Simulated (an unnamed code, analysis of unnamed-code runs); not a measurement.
## A hop of C in MgAl2C2 (P-3m1), charge +4

Aim: the barrier of one jump in MgAl2C2 (P-3m1) at charge +4: V_C hop (3.3 Å). The model is a cell of 90 host atoms with 1 C taken out; C is the atom that moves.

Main program and level: unnamed code; plane-wave PAW DFT, PBEsol; nudged elastic band between two relaxed defect structures at fixed charge in a uniform background.

Most raw output is cut from this account.

### Step 1. Starting point

The cell holds 89 atoms: 18 Mg, 36 Al and 35 C. Its edges and angles: a = 10.127 Å, b = 10.127 Å, c = 11.549 Å, α = 90.0°, β = 90.0°, γ = 120.0°. It derives from MgAl2C2 (space group P-3m1). Nearest the centre at fractional (0.500, 0.333, 0.250): Al42 at 1.30 Å, Al33 at 1.31 Å, C34 at 1.65 Å, Al32 at 2.72 Å, Al2 at 2.72 Å, Al72 at 2.72 Å, Al43 at 2.72 Å, C73 at 2.90 Å. The cell carries charge +4.

The cell's shortest repeat is 10.1 Å.

### Step 2. Relaxation of the start point, charge +4

A barrier is counted from a minimum, so both ends are relaxed first. Small random displacements break the symmetry of the ideal sites, so that the defect can distort if it gains by it. The charge of +4 is set by the electron count, and a uniform background keeps the cell neutral. A width of 0.01 eV lets levels that lie close at the Fermi energy share an electron.

A first try with fixed occupations did not converge, so this run has a small smearing.

Input file qp4.start_smeared/input.yaml:

```yaml
crystal:
  lattice:
    - [10.12681007, 0.0, 0.0]
    - [-5.06340503, 8.77007478, 0.0]
    - [0.0, 0.0, 11.54914866]
  atoms:
    - { symbol: Mg, position: [0.0, 0.0, 0.0] }
    - { symbol: Al, position: [0.22222222, 0.11111111, 0.17500094] }
    - { symbol: Al, position: [0.11111111, 0.22222222, 0.32499906] }
    - { symbol: C, position: [0.11111111, 0.22222222, 0.13465961] }
    - { symbol: C, position: [0.22222222, 0.11111111, 0.36534039] }
    - { symbol: Mg, position: [0.0, 0.0, 0.5] }
    - { symbol: Al, position: [0.22222222, 0.11111111, 0.67500094] }
    - { symbol: Al, position: [0.11111111, 0.22222222, 0.82499906] }
[... 77 atom lines left out ...]
    - { symbol: Al, position: [0.88888889, 0.77777778, 0.67500094] }
    - { symbol: Al, position: [0.77777778, 0.88888889, 0.82499906] }
    - { symbol: C, position: [0.77777778, 0.88888889, 0.63465961] }
    - { symbol: C, position: [0.88888889, 0.77777778, 0.86534039] }
total_charge: 4
basis:
  ecutwfc: 420
  xc_grid: 2
hamiltonian:
  xc: pbesol
kpoints:
  mp_grid: { grid: [1, 1, 1], shift: [0.25, 0.25, 0.25] }
scf:
  occupations: { method: fermi_dirac, width: 0.01 }
  max_iter: 120
output:
  forces: true
relax:
  f_tol: 0.02
  max_steps: 70
  random_displacement: { amplitude: 0.03, seed: 9738 }
```

The run is started by

```bash
$ dft run input.yaml --threads 32 --pin off --max-ram 84787MiB --backend cuda --events-out ev --progress --plain --runs-dir out --max-vram 78GiB
```

Elapsed: 3.9 s, on 1 × NVIDIA GB200 with 32 threads of Arm Neoverse V2, shared host; peak memory 1.4 GiB; 19 s of CPU time.

The steps of the relaxation:

```
step  energy less that of the first step (eV)  largest force component (eV/Å)
   1                                   0.0000                          1.5264
   2                                  -0.8845                          0.5635
   3                                  -1.0828                          0.1573
   4                                  -1.0929                          0.0636
   5                                  -1.0910                          0.0652
   6                                  -1.0957                          0.0120
```

Relaxation step 5 was tried and not accepted.

The atoms that moved most (Å, from the sites as typed, ahead of the random displacement, the mean shift of all atoms taken out):

```
atom      dx      dy      dz  length
Mg75   0.130  -0.062   0.069   0.160
Mg45  -0.118  -0.062   0.077   0.154
Al42   0.002  -0.001  -0.153   0.153
Mg85  -0.012   0.133   0.074   0.153
Mg70   0.044  -0.013  -0.041   0.062
Mg41  -0.039  -0.015  -0.039   0.057
Al72   0.033   0.020  -0.042   0.057
Mg80  -0.006   0.038  -0.039   0.054
```

Neighbours of C34 at the end:

```
atom  distance (Å)
Al42         1.968
Al32         2.004
 Al2         2.014
Al33         2.126
Mg31         2.535
Mg70         2.561
Mg41         2.562
  C5         3.268
 C35         3.280
```

Read from the output:

```yaml
free_energy: -61976.7172 eV
smearing_term_ts: 0.01429 eV
r_m_s_move_of_the_farther_half_of_the_atoms: 0.01869 Å
largest_move_from_the_ideal_geometry_of_this_structure_a_common_shift_of_the_far_atoms_taken_out: 0.1613 Å
```

The relaxation gained 1.096 eV and ended with a largest force component of 0.012 eV/Å.

### Step 3. Relaxation of the end point, charge +4

The end point is relaxed in the same cell and settings, so that the two energies compare. Atoms more than 3.2 Å from the middle of the hop start where the first relaxation left them, the nearer ones on or close to their ideal places, with small random displacements.

Input file qp4.end/input.yaml:

```yaml
crystal:
  lattice:
    - [10.12681007, 0.0, 0.0]
    - [-5.06340503, 8.77007478, 0.0]
    - [0.0, 0.0, 11.54914866]
  atoms:
    - { symbol: Mg, position: [0.00038562, 0.00152111, -0.00197483] }
    - { symbol: Al, position: [0.22222222, 0.11111111, 0.17500094] }
[... 2 atom lines left out ...]
    - { symbol: C, position: [0.22222222, 0.11111111, 0.36534039] }
[... 26 atom lines left out ...]
    - { symbol: Al, position: [0.55555556, 0.11111111, 0.17500094] }
    - { symbol: Al, position: [0.44444444, 0.22222222, 0.32499906] }
    - { symbol: C, position: [0.555556, 0.444444, 0.36496] }
    - { symbol: C, position: [0.55555556, 0.11111111, 0.36534039] }
[... 5 atom lines left out ...]
    - { symbol: Mg, position: [0.32877238, 0.33162372, -0.00361928] }
    - { symbol: Al, position: [0.55555556, 0.44444444, 0.17500094] }
    - { symbol: Al, position: [0.44444444, 0.55555556, 0.32499906] }
    - { symbol: C, position: [0.44444444, 0.55555556, 0.13465961] }
[... 27 atom lines left out ...]
    - { symbol: Al, position: [0.77777778, 0.55555556, 0.32499906] }
    - { symbol: C, position: [0.77777778, 0.55555556, 0.13465961] }
[... 15 atom lines left out ...]
    - { symbol: C, position: [0.88852322, 0.77758187, 0.86558612] }
total_charge: 4
basis:
  ecutwfc: 420
  xc_grid: 2
hamiltonian:
  xc: pbesol
kpoints:
  mp_grid: { grid: [1, 1, 1], shift: [0.25, 0.25, 0.25] }
scf:
  occupations: { method: fermi_dirac, width: 0.01 }
  max_iter: 120
output:
  forces: true
relax:
  f_tol: 0.02
  max_steps: 70
  random_displacement: { amplitude: 0.01, seed: 9738 }
```

Run time: 3.7 s. Hardware: 1 × NVIDIA GB200 with 32 threads; peak memory 1.3 GiB; 19 s of CPU time.

Step by step:

```
step  energy less that of the first step (eV)  largest force component (eV/Å)
   1                                   0.0000                          2.0854
   2                                  -0.6484                          0.3824
   3                                  -0.7587                          0.1992
   4                                  -0.7839                          0.1307
   5                                  -0.7530                          0.2247
   6                                  -0.7924                          0.0176
```

Relaxation step 5 was tried and not accepted.

The atoms that moved most (Å, from the sites as typed, ahead of the random displacement):

```
atom      dx      dy      dz  length
Al33   0.000   0.001   0.162   0.162
Mg85   0.015  -0.115  -0.063   0.132
Mg31   0.015  -0.114  -0.061   0.130
Mg41  -0.092   0.077  -0.028   0.123
Mg75  -0.084   0.077  -0.028   0.118
Mg70   0.073   0.076  -0.033   0.110
Mg45   0.066   0.077  -0.033   0.106
Mg36   0.008  -0.059   0.028   0.065
```

Neighbours of C34 at the end:

```
atom  distance (Å)
Al33         1.968
Al43         2.004
Al72         2.013
Al42         2.123
Mg85         2.532
Mg45         2.566
Mg75         2.567
 C73         3.267
 C44         3.278
```

Numbers from this step:

| Property | Result |
| --- | --- |
| free energy | -61976.7173 eV |
| smearing term TS | 0.01353 eV |
| r.m.s. move of the farther half of the atoms | 0.01764 Å |
| largest move from the ideal geometry of this structure, a common shift of the far atoms taken out | 0.1644 Å |

The relaxation gained 0.792 eV and ended with a largest force component of 0.018 eV/Å. The end lies within 1 meV of the start.

### Step 4. Nudged elastic band, charge +4

5 movable images are laid between the ends on a pair-potential path, which keeps atoms from colliding in the first guess. Each image feels the true force across the path and a spring force along it. The highest image is set to climb to the top of the path.

This step: plane-wave PAW DFT, PBEsol; nudged elastic band between two relaxed defect structures at fixed charge in a uniform background.

Input file qp4.neb/input.yaml:

```yaml
crystal:
  lattice:
    - [10.12681007, 0.0, 0.0]
    - [-5.06340503, 8.77007478, 0.0]
    - [0.0, 0.0, 11.54914866]
  atoms:
    - { symbol: Mg, position: [9.866e-05, 0.00200424, -0.00173099] }
    - { symbol: Al, position: [0.22008568, 0.11081373, 0.17341564] }
    - { symbol: Al, position: [0.11026916, 0.22181684, 0.3240786] }
    - { symbol: C, position: [0.11082147, 0.22184358, 0.13264343] }
    - { symbol: C, position: [0.22367731, 0.11353357, 0.36510655] }
    - { symbol: Mg, position: [-0.00018963, 0.00184332, 0.5019352] }
    - { symbol: Al, position: [0.22179105, 0.11038612, 0.67597374] }
    - { symbol: Al, position: [0.11105199, 0.22294989, 0.8249175] }
    - { symbol: C, position: [0.11123527, 0.22238218, 0.63459143] }
    - { symbol: C, position: [0.22239297, 0.11227708, 0.8663504] }
    - { symbol: Mg, position: [0.00013605, 0.33366547, -0.00176584] }
    - { symbol: Al, position: [0.21971304, 0.44286343, 0.17367364] }
    - { symbol: Al, position: [0.11134568, 0.55687245, 0.32602346] }
    - { symbol: C, position: [0.11110544, 0.55546308, 0.13504279] }
    - { symbol: C, position: [0.22294413, 0.44367088, 0.36667928] }
    - { symbol: Mg, position: [0.00072443, 0.33399126, 0.50179862] }
    - { symbol: Al, position: [0.22179551, 0.44606452, 0.67697131] }
    - { symbol: Al, position: [0.11095755, 0.55644469, 0.82577822] }
    - { symbol: C, position: [0.11094896, 0.55554379, 0.63451077] }
    - { symbol: C, position: [0.22216622, 0.44565359, 0.86631894] }
    - { symbol: Mg, position: [0.00057197, 0.66717234, -0.00087505] }
    - { symbol: Al, position: [0.22153613, 0.77799233, 0.17465494] }
    - { symbol: Al, position: [0.11110005, 0.88946091, 0.32718193] }
    - { symbol: C, position: [0.11119427, 0.88854801, 0.13435736] }
    - { symbol: C, position: [0.22200863, 0.77863888, 0.36731141] }
    - { symbol: Mg, position: [-0.00244157, 0.66542357, 0.50143013] }
    - { symbol: Al, position: [0.22123255, 0.77781322, 0.67405346] }
    - { symbol: Al, position: [0.11133394, 0.88930325, 0.82653461] }
    - { symbol: C, position: [0.11075665, 0.88891854, 0.63443701] }
    - { symbol: C, position: [0.22195409, 0.77861936, 0.86747994] }
    - { symbol: Mg, position: [0.33168742, -0.00167479, -0.00095035] }
    - { symbol: Al, position: [0.55715869, 0.11137702, 0.17289844] }
    - { symbol: Al, position: [0.44291503, 0.21926383, 0.32141457] }
    - { symbol: C, position: [0.44480951, 0.22268272, 0.13739187] }
    - { symbol: C, position: [0.55769084, 0.11490402, 0.36671817] }
    - { symbol: Mg, position: [0.33379578, 0.00213656, 0.50153535] }
    - { symbol: Al, position: [0.55377256, 0.11058685, 0.67580413] }
    - { symbol: Al, position: [0.44540546, 0.22455901, 0.82588351] }
    - { symbol: C, position: [0.44409226, 0.22236328, 0.63169873] }
    - { symbol: C, position: [0.55555079, 0.11229519, 0.86612759] }
    - { symbol: Mg, position: [0.32848542, 0.33210684, -0.00337544] }
    - { symbol: Al, position: [0.55556302, 0.44481806, 0.16170185] }
    - { symbol: Al, position: [0.44232281, 0.55727948, 0.32130691] }
    - { symbol: C, position: [0.44428073, 0.55525112, 0.13703852] }
    - { symbol: Mg, position: [0.31797257, 0.32672115, 0.50661352] }
    - { symbol: Al, position: [0.55496569, 0.44471599, 0.67213748] }
    - { symbol: Al, position: [0.44501464, 0.55527743, 0.82564025] }
    - { symbol: C, position: [0.44427642, 0.55554171, 0.63233178] }
    - { symbol: C, position: [0.55509379, 0.4453958, 0.8679906] }
    - { symbol: Mg, position: [0.33046322, 0.66632374, -0.00100678] }
    - { symbol: Al, position: [0.55683398, 0.78025085, 0.17294395] }
    - { symbol: Al, position: [0.44366681, 0.88887567, 0.32677493] }
    - { symbol: C, position: [0.44408762, 0.88882572, 0.13517878] }
    - { symbol: C, position: [0.55747447, 0.77729849, 0.36621182] }
    - { symbol: Mg, position: [0.33200929, 0.66442269, 0.50192223] }
    - { symbol: Al, position: [0.55332655, 0.77797611, 0.67582729] }
    - { symbol: Al, position: [0.44420831, 0.8893419, 0.82670371] }
    - { symbol: C, position: [0.44361822, 0.88887455, 0.6346217] }
    - { symbol: C, position: [0.55516001, 0.77818872, 0.86655858] }
    - { symbol: Mg, position: [0.66818013, 0.00214096, -0.00194726] }
    - { symbol: Al, position: [0.88877508, 0.11152218, 0.17207636] }
    - { symbol: Al, position: [0.77940068, 0.2222459, 0.3240748] }
    - { symbol: C, position: [0.77827923, 0.22206307, 0.13264722] }
    - { symbol: C, position: [0.88920507, 0.11176881, 0.3658291] }
    - { symbol: Mg, position: [0.66850444, 0.00199855, 0.50191933] }
    - { symbol: Al, position: [0.88856874, 0.11194207, 0.67494436] }
    - { symbol: Al, position: [0.77832798, 0.22312168, 0.82451124] }
    - { symbol: C, position: [0.77751365, 0.2225325, 0.63460905] }
    - { symbol: C, position: [0.8889541, 0.1123888, 0.86553172] }
    - { symbol: Mg, position: [0.67017326, 0.33231862, -0.00357692] }
    - { symbol: Al, position: [0.88907581, 0.44300388, 0.17408809] }
    - { symbol: Al, position: [0.78204343, 0.55837581, 0.32135325] }
    - { symbol: C, position: [0.77795883, 0.55574104, 0.13806768] }
    - { symbol: C, position: [0.88594536, 0.4435595, 0.36659423] }
    - { symbol: Mg, position: [0.67583478, 0.3267568, 0.50596639] }
    - { symbol: Al, position: [0.88963995, 0.4461824, 0.6763219] }
    - { symbol: Al, position: [0.77575753, 0.5551659, 0.82571693] }
    - { symbol: C, position: [0.77695496, 0.55531259, 0.63114367] }
    - { symbol: C, position: [0.88805575, 0.44585358, 0.86619286] }
    - { symbol: Mg, position: [0.66812411, 0.67148943, -0.003379] }
    - { symbol: Al, position: [0.88943712, 0.78034403, 0.17351322] }
    - { symbol: Al, position: [0.77944215, 0.89086444, 0.32466317] }
    - { symbol: C, position: [0.77798748, 0.88928698, 0.13238315] }
    - { symbol: C, position: [0.88726754, 0.77770912, 0.36579858] }
    - { symbol: Mg, position: [0.67300384, 0.68236776, 0.5063767] }
    - { symbol: Al, position: [0.8891453, 0.77802764, 0.67552898] }
    - { symbol: Al, position: [0.77817619, 0.89016241, 0.82516144] }
    - { symbol: C, position: [0.77717671, 0.88913494, 0.63485042] }
    - { symbol: C, position: [0.88823626, 0.778065, 0.86582996] }
total_charge: 4
basis:
  ecutwfc: 420
  xc_grid: 2
hamiltonian:
  xc: pbesol
kpoints:
  mp_grid: { grid: [1, 1, 1], shift: [0.25, 0.25, 0.25] }
scf:
  occupations: { method: fermi_dirac, width: 0.01 }
  max_iter: 120
output:
  forces: true
neb:
  images: 5
  f_tol: 0.04
  climbing: true
  initial_path: idpp
  max_iterations: 45
  order_check: false
  final_atoms:
    - { symbol: Mg, position: [0.00237877, 0.00262798, -0.0005735] }
    - { symbol: Al, position: [0.21808902, 0.10959142, 0.17949255] }
[... 2 atom lines left out ...]
    - { symbol: C, position: [0.22155021, 0.11198952, 0.36263828] }
[... 26 atom lines left out ...]
    - { symbol: Al, position: [0.55697004, 0.11064149, 0.17955947] }
    - { symbol: Al, position: [0.44402208, 0.22291865, 0.33978538] }
    - { symbol: C, position: [0.55477139, 0.44518074, 0.36328301] }
    - { symbol: C, position: [0.55548719, 0.11257266, 0.36366296] }
[... 5 atom lines left out ...]
    - { symbol: Mg, position: [0.32364421, 0.34099905, -0.00528463] }
    - { symbol: Al, position: [0.55643711, 0.44808835, 0.17946353] }
    - { symbol: Al, position: [0.44229242, 0.55631627, 0.32778089] }
    - { symbol: C, position: [0.44182893, 0.55270936, 0.13406391] }
[... 27 atom lines left out ...]
    - { symbol: Al, position: [0.77940006, 0.55686235, 0.32730834] }
    - { symbol: C, position: [0.77575686, 0.5540735, 0.13555778] }
[... 15 atom lines left out ...]
    - { symbol: C, position: [0.88871527, 0.77869776, 0.86621635] }
```

Run time: 15 s. Hardware: 1 × NVIDIA GB200 with 32 threads; peak memory 1.9 GiB; 74 s of CPU time.

The path, image by image:

```
image  path (Å)  energy (eV)     C34: x, y, z (Å)
    0     0.000       0.0000  3.377, 1.953, 1.587
    1     0.761       0.7968  3.381, 2.125, 1.946
    2     1.522       2.3341  3.409, 2.447, 2.408
    3     2.284       3.6060  3.476, 2.933, 2.895
    4     3.041       2.3226  3.396, 3.416, 3.377
    5     3.798       0.7940  3.368, 3.732, 3.837
    6     4.555      -0.0001  3.364, 3.904, 4.196
```

Read from the output:

```yaml
free_energy: -61973.1112 eV
barrier_forward: 3.606 eV
barrier_backward: 3.606 eV
end_less_start: -1.30e-4 eV
hop_length: 3.258 Å
```

Track of the atom that was set to move:

```
image  x (Å)  y (Å)  z (Å)  nearest neighbour  distance (Å)
    0  3.377  1.953  1.587                 Al         1.968
    1  3.381  2.125  1.946                 Al          1.91
    2  3.409  2.447  2.408                 Al         1.885
    3  3.476  2.933  2.895                 Al          1.88
    4  3.396  3.416  3.377                 Al         1.886
    5  3.368  3.732  3.837                 Al          1.91
    6  3.364  3.904  4.196                 Al         1.968
```

The band met its tolerance of 0.04 eV/Å after 9 iterations, with image 3 on top (the start counts as 0). C34, which moves farthest between the ends, has 4 Al at 1.97 to 2.13 Å nearest at the start and 2 Al at 1.88 Å at the top.

[end of part 1 of 2]

[Logs are printed without paths, hosts, clocks, repeated set-up lines and the standing remarks that a program may print on its own settings, such as how far it seeks lower states.]

[Hosts, paths, dates, database ids (printed as entryN), source tags and the programs' standing remarks are cut or masked in the printed files.]
